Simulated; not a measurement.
# The substitutional impurity Zr_La in LaOF (P4/nmm) at charge +1, part 2 of 2

One charge state (+1) of a substitutional impurity in LaOF (P4/nmm), run in a cell of 24 host atoms with 1 La taken out and 1 Zr put in.

Plane-wave PAW DFT, r2SCAN; relaxation and single points of a defect supercell at fixed charge in a uniform background.

So far: Starting point; Relaxation, r2SCAN.

### 3. Single point on the relaxed structure

Level of this step: plane-wave PAW DFT, r2SCAN; single point of a charged defect supercell on the structure relaxed with r2SCAN; PAW set soft_1.

Defect states can disperse in a cell of this size, so the energy is taken again at a 2×2×2 shifted mesh, on the relaxed structure. This run also reports how far each state near the gap is spread.

The sampling is now a 2×2×2 shifted mesh.

The input, qp1.point/input.yaml:

```yaml
crystal:
  checkpoint: "../qp1.relax.run"
  host: checkpoint
total_charge: 1
basis:
  ecutwfc: 500
  xc_grid: 2
hamiltonian:
  xc: r2scan
  pseudopotentials: { kind: paw, paw: { folder: soft_1 } }
kpoints:
  mp_grid: { grid: [2, 2, 2], shift: [0.5, 0.5, 0.5] }
scf:
  occupations: { method: fermi_dirac, width: 0.01 }
  max_iter: 80
output:
  forces: true
  eigenvalues: true
  charged_corrections:
    epsilon: [3.78, 3.78, 3.33]
    static_epsilon: [17.96, 17.96, 12.95]
    defect_position: [0.357786, 0.607786, 0.25]
  eigenstates: { localisation: true }
  populations: true
  band_densities: [{ bands: [v1, v1] }, { bands: [c1, c1] }]
  write_density: true
  write_potential: true
  volumetric_format: npy
checkpoint:
  read: "../qp1.relax.run"
  write: "../qp1.point.run"
  compress: false
  write_wavefunctions: false
  write_every: 100000
```

Started as:

```sh
$ dft run input.yaml --threads 8 --pin off --max-ram 15073MiB --backend cpu --events-out ev --progress --plain --runs-dir out
```

Numbers of over 12 decimals in the logs are rounded to 6 here.

The program printed:

```text
[...]
crystal.checkpoint: the structure is that of <dir>, a `relax` run, at its step 21: its result, under r2scan at a charge of 1 e; 24 atoms read, 0 with a starting moment; crystal.structure_sha256 for this input is
La: projections on atomic orbitals take those of the free atom [Kr 4d10] 4f0 5s2 5p6 5d1 6s2, of charge +0.00 (hamiltonian.pseudopotentials.projection_atoms); the dataset's partial waves leave at most 1.9e-5 of an orbital's norm unspanned inside its sphere
[...]
Crystal: 24 atoms, lattice volume = 387.303 Å³
Basis set: ecut = 500 eV, 9825 PW (Γ), exchange–correlation on 120×120×120 points (8 copies of the dense FFT grid, shifted against one another)
Bands: 120, of which v1, the nominal top of the filled ones, is band 96 counted from 1 (95 counted from 0)
Symmetry: 1 space group operations
[...]
k-points: 4 of 8 (time reversal used)
[...]
Stability of the state it starts from, as read at its close in the unpolarized treatment: not read negative (Ritz values of 1 − χ₀K, real part plus size of imaginary part, from 1.0 to 1.7, by its mixing steps under no symmetry)
[...]
SCF iter   7: F=-59140.811019 eV  HF=-59140.811019 eV  |F-HF|=4.66e-10  |Δ(HF+E_count)|=   1.77e-7  Δρ=3.09e-6  dr2=3.07e-8  dr2_τ=2.22e-9  ethr=5.21e-11  ⟨swp⟩=16.5  Hψ=3901  notcnv=0
SCF 1 converged in 7 iterations: F = -59140.811019 eV  dr2 = 3.07e-8
[...]
SCF converged after 7 iterations
Free energy (F): -59140.811019 eV
[...]
Internal energy: -59140.811019 eV  (E = F + TS)
E sigma→0 (E₀):  -59140.811019 eV
Fermi energy:    9.824883 eV
[...]
--- Forces (eV/Å), atoms counted from 1 ---
  atom   1  La    -0.00040772     0.00048333    -0.03958850
  atom   2  Zr     0.00088360    -0.00001810    -0.25793965
  [... 5 atoms left out ...]
  atom   8  La    -0.00726165    -0.02440539    -0.06754638
  atom   9  O      0.04159858    -0.00013234     0.19512790
  atom  10  O     -0.04179604     0.00003168     0.19466380
  [... 3 atoms left out ...]
  atom  14  O      0.00002139     0.00907431     0.08132570
  [... 1 atom left out ...]
  atom  16  O      0.00062952    -0.00895526     0.08148358
  [... 1 atom left out ...]
  atom  18  F      0.00008115     0.02113490     0.04086761
  [... 1 atom left out ...]
  atom  20  F     -0.00026299    -0.02127136     0.04087889
  [... 2 atoms left out ...]
  atom  23  F      0.02090465     0.00017716    -0.03149211
  atom  24  F     -0.02115113    -0.00082721    -0.03117890
  max |Σ_I F_I| component: 6.10e-3 eV/Å
[...]
F Makov-Payne    = n/a  (the rows are of the electrons' constant alone; dft place-levels tells what screens the charge)
[...]
--- Band table (eV) ---
[...]
[... further k-points left out ...]
--- Löwdin populations: 24 sites ---
  site symbol       q [e]
     0     La      9.8279
     1     Zr     10.2951
  [... 5 atoms left out ...]
     7     La      9.8452
     8      O      6.6172
     9      O      6.6172
  [... 3 atoms left out ...]
    13      O      6.5989
  [... 1 atom left out ...]
    15      O      6.5989
  [... 1 atom left out ...]
    17      F      7.5213
  [... 1 atom left out ...]
    19      F      7.5213
  [... 2 atoms left out ...]
    22      F      7.4482
    23      F      7.4483
  spilling = 0.002219 (of n_electrons = 192.000000)
--- Band densities, each state counted as filled ---
  window                                       electrons  max residual (eV)  cut levels
  bands: [v1, v1]                               2.000000             3.1e-9           0
  bands: [c1, c1]                               2.000000             3.2e-4           0
```

It took 8.9 s on 8 threads of AMD EPYC 7B13 (Zen 3), shared host; peak memory 1.7 GiB.

Under r2SCAN at a 2×2×2 shifted mesh the largest force component on this structure is 0.26 eV/Å, so it isn't at rest in these settings.

States next to the filling edge at the first k-point, on the run's own zero (eigenstates.tsv). The participation number counts the atoms that a state is spread over, of 24; bands count from 0.

```
spin  band  energy (eV)  occupation  participation  largest share on  share
both    90        6.517        2.00            9.9               O11   0.16
both    91        6.518        2.00            9.3               O12   0.17
both    92        7.156        2.00            9.9               O14   0.13
both    93        7.236        2.00            9.8               O14   0.13
both    94        7.303        2.00            8.5               O14   0.17
both    95        7.367        2.00            9.8               O14   0.14
both    96       12.549        0.00            9.3               Zr2   0.27
both    97       12.669        0.00           11.8               Zr2   0.21
both    98       12.689        0.00           16.0               La3   0.11
both    99       12.725        0.00           14.7               La3   0.12
both   100       12.824        0.00           13.6               Zr2   0.14
```

Under r2SCAN at the first k-point of a 2×2×2 shifted mesh, the highest filled state is spread over 10 of 24 atoms, and the lowest empty one, 5.18 eV above it, is spread over 9 of 24 atoms.

Valence electrons by atom (Löwdin), nearest atoms first, with the excess over far atoms of the same element, which can also hold differences between inequivalent host sites (the log counts sites from 0):

```
atom  distance from the centre (Å)  electrons  excess
 Zr2                          0.24     10.295       -
 F18                          2.07      7.521   0.061
 F20                          2.07      7.521   0.061
 O10                          2.15      6.617   0.076
  O9                          2.15      6.617   0.076
 O14                          2.30      6.599   0.058
 O16                          2.30      6.599   0.058
 F24                          2.99      7.448  -0.012
```

Smooth density of the highest filled band in the bc plane at fractional x = 0.358, through the centre, with atoms of La and Zr and F within 0.45 Å of it.

Values in units of 1e-2 Å⁻³, 12 rows by 16 columns, each cell a mean:
```
0.5 0.2 0.1 0.2 0.1 0.0 0.0 0.0 0.0 0.0 0.0 0.0 0.0 0.2 0.8 1.0
0.6 0.2 0.1 0.1 0.1 0.0 0.0 0.0 0.0 0.0 0.1 0.2 0.1 0.3 0.7 0.8
0.2 0.2 0.5 0.4 0.2 0.0 0.0 0.0 0.1 0.1 0.5 0.8 0.2 0.1 0.2 0.2
0.2 0.5 0.5 0.3 0.1 0.0 0.0 0.1 0.5 0.4 0.4 0.4 0.5 0.5 0.2 0.1
0.1 0.3 0.2 0.0 0.0 0.0 0.0 0.1 0.2 0.2 0.3 2.0 4.7 2.4 0.3 0.0
0.0 0.0 0.0 0.0 0.0 0.0 0.0 0.2 0.4 0.2 0.8 5.6 7.1 1.0 0.0 0.0
0.0 0.0 0.0 0.0 0.0 0.0 0.2 0.8 0.9 0.2 0.5 1.2 0.4 0.0 0.0 0.0
0.0 0.1 0.3 0.3 0.1 0.4 0.9 1.0 0.6 0.1 0.1 0.0 0.0 0.0 0.0 0.0
0.0 0.1 0.4 0.3 0.1 0.2 0.2 0.2 0.1 0.1 0.0 0.0 0.0 0.0 0.0 0.0
0.3 0.7 0.4 0.4 0.9 1.7 1.0 0.2 0.0 0.0 0.0 0.0 0.0 0.0 0.0 0.1
0.3 0.4 0.2 1.5 6.2 7.2 1.2 0.0 0.0 0.0 0.0 0.1 0.2 0.0 0.0 0.1
0.3 0.1 0.2 1.6 3.6 1.3 0.1 0.0 0.0 0.0 0.0 0.1 0.1 0.0 0.2 0.3
```
Columns run along b (8.2 Å), rows up along c (8.2 Å). Atoms in or near the plane, at fractional coordinates: La at (0.11, 0.75), Zr at (0.59, 0.25), La at (0.14, 0.25), La at (0.64, 0.75), F at (0.73, 0.07).

Smooth density of the lowest empty band in the bc plane at fractional x = 0.358, through the centre, with atoms of La and Zr and F within 0.45 Å of it.

Ten steps, logarithmic in the rise over the least value, from '0' (0.00 Å⁻³) to '9' (0.25 Å⁻³), each cell a mean:
```
00001333100000000000000
00002332100000000000000
00014421000000000000000
12245310000000012100000
24665210000000244110000
25775210000003664210000
46652100000125764200012
44431000001136532100234
21210000001124101002334
00000000000022000024332
00000000000011000033221
00000000000011001011100
00000100000111023200000
00001100001232255300000
00012101112344675100000
00024321113457764310000
01366421112467887410000
02575200002577997300000
14553100024667974110000
13332100124435642320000
11121001012113313410000
00100123100011002100000
00000243200000000000000
```
Columns run along b (8.2 Å), rows up along c (8.2 Å). Atoms in or near the plane, at fractional coordinates: La at (0.11, 0.75), Zr at (0.59, 0.25), La at (0.14, 0.25), La at (0.64, 0.75), F at (0.73, 0.07).

Valence density in the bc plane at fractional x = 0.358, through the centre, with atoms of La and Zr and F within 0.45 Å of it. It is the smooth field of the valence electrons, not physical close to the nuclei.

Ten even steps from '_' (0.0 e/Å³) to '@' (5.1 e/Å³), each cell a mean:
```
______________________________________________
____________________________________________..
______......__________________________________
__..::::::::________________..::::..__________
..::------::______________..::--::..__________
::--------..____________..------::..__________
::------::____________..::------::__________..
::--::::______________..::----::..__________..
......________________..::::....____..________
__________________________________..::..______
________________________________..::::..______
________________________________..::..________
________________________________..____________
______________________________....____________
______......______________::====::____________
____..::::::..__________::**##**::____________
__..::----::..________..++####**..____________
..::------::__________--**##**--______________
..------::..________..::++++::____..::..______
..::::::..____......__......____::##**..______
......______..::::____________..**@@++..______
____________..::..____________..====..________
____________..________________......__________
```
Columns run along b (8.2 Å), rows up along c (8.2 Å). Atoms in or near the plane, at fractional coordinates: La at (0.11, 0.75), Zr at (0.59, 0.25), La at (0.14, 0.25), La at (0.64, 0.75), F at (0.73, 0.07).

### 4. A series in cutoff

The input, qp1.s0/input.yaml:

```yaml
crystal:
  checkpoint: "../qp1.relax.run"
  host: checkpoint
total_charge: 1
basis:
  ecutwfc: 300
  xc_grid: 2
hamiltonian:
  xc: r2scan
  pseudopotentials: { kind: paw, paw: { folder: soft_1 } }
kpoints:
  mp_grid: { grid: [2, 2, 2], shift: [0.5, 0.5, 0.5] }
scf:
  occupations: { method: fermi_dirac, width: 0.01 }
  max_iter: 80
output:
  forces: true
  eigenvalues: true
  charged_corrections:
    epsilon: [3.78, 3.78, 3.33]
    static_epsilon: [17.96, 17.96, 12.95]
    defect_position: [0.357786, 0.607786, 0.25]
checkpoint:
  write: "../qp1.s0.run"
  compress: false
  write_wavefunctions: false
  write_every: 100000
```

Single points on the same structure, on AMD EPYC 7B13 (Zen 3), shared host:

```
setting  threads  energy less the last (eV)  largest force (eV/Å)  SCF cycles   time  peak memory (GiB)
    300        8                     5.9449                 0.280          14  7.5 s                1.1
    380        8                     0.3439                 0.258          14  9.5 s                1.3
    460        8                     0.1209                 0.259          14   12 s                1.6
    600        8                     0.0313                 0.255          14   17 s                2.2
    700        8                     0.0075                 0.254          14   20 s                2.5
    800        8                     0.0000                 0.254          14   25 s                3.0
```

From the caveats of place-levels on the r2SCAN run of this state at a 2×2×2 shifted mesh, each cut to its opening words:

- charge +1: it parts from the run at its places by a charge that spreads by about 1.5 Å along one vector (1 Å or more is wide), by its potential at epsilon [3.78, 3.78, [...]
- charge +1: its alignment with the host at atomic sites is doubtful: the cell is too small to show whether the defect's potential has decayed: take a larger one
- charge +1: its sublattices stand up to 0.1320 Å off the host's, which by the two runs' forces adds about -0.01 eV to its energy against the host's, and moves the band [...]

### 5. Outcome

```json
{"charge": "+1", "total moment": "none, the run has no spin polarisation", "energy gained in the first finished relaxation of this state as set up": "2.47 eV, from the randomly displaced start", "largest displacement from the ideal sites": "0.60 Å", "neighbours of Zr2": "O 2.04, O 2.04, O 2.18, O 2.18, F 2.24, F 2.24 Å", "move of Zr2 off its site": "0.25 Å", "highest filled state at the first k-point": "spread over 10 of 24 atoms", "lowest empty state at the first k-point": "5.18 eV above it, spread over 9 of 24 atoms"}
```

What this shows: At charge +1 the cell relaxes by 2.47 eV from its start (a figure that depends in part on that start) in its first finished relaxation; after the last one (r2SCAN) atoms stand up to 0.60 Å from the ideal sites; at the first k-point the highest filled state is spread over 10 of 24 atoms and the lowest empty one lies 5.18 eV above it. place-levels (r2SCAN) holds charge +1 at 0 μB, and puts (+1/0) at 4.27 eV above the valence top, with a gap of 5.06 eV. The energy fell by 2.471 eV from the randomly displaced start; against the sites as typed, F18 ends farthest off, by 0.60 Å, once the mean shift is taken out. Against a neutral run at the same places, place-levels reads the difference in charge as wide (1.53 Å where it is widest against the cell, wide from 1.00 Å); the carrier so read can be that of either run. Keep in mind: the images are only 8.2 Å apart; r2SCAN makes the gap too small and tends to spread out bound carriers; spin–orbit coupling, which can matter with heavy atoms, is left out; force components of up to 0.26 eV/Å remain in a run at the final settings.

[Logs are printed without paths, hosts, clocks, repeated set-up lines and the standing remarks that a program may print on its own settings, such as how far it seeks lower states.]

[Hosts, paths, dates, database ids (printed as entryN), source tags and the programs' standing remarks are cut or masked in the printed files.]

[A defect's name tells the site on which it was built; relaxed atoms can leave that site.]

[For some hosts the program warned that the k-mesh of the response run may be too coarse for force constants and the static dielectric constant; such warnings are not shown here.]
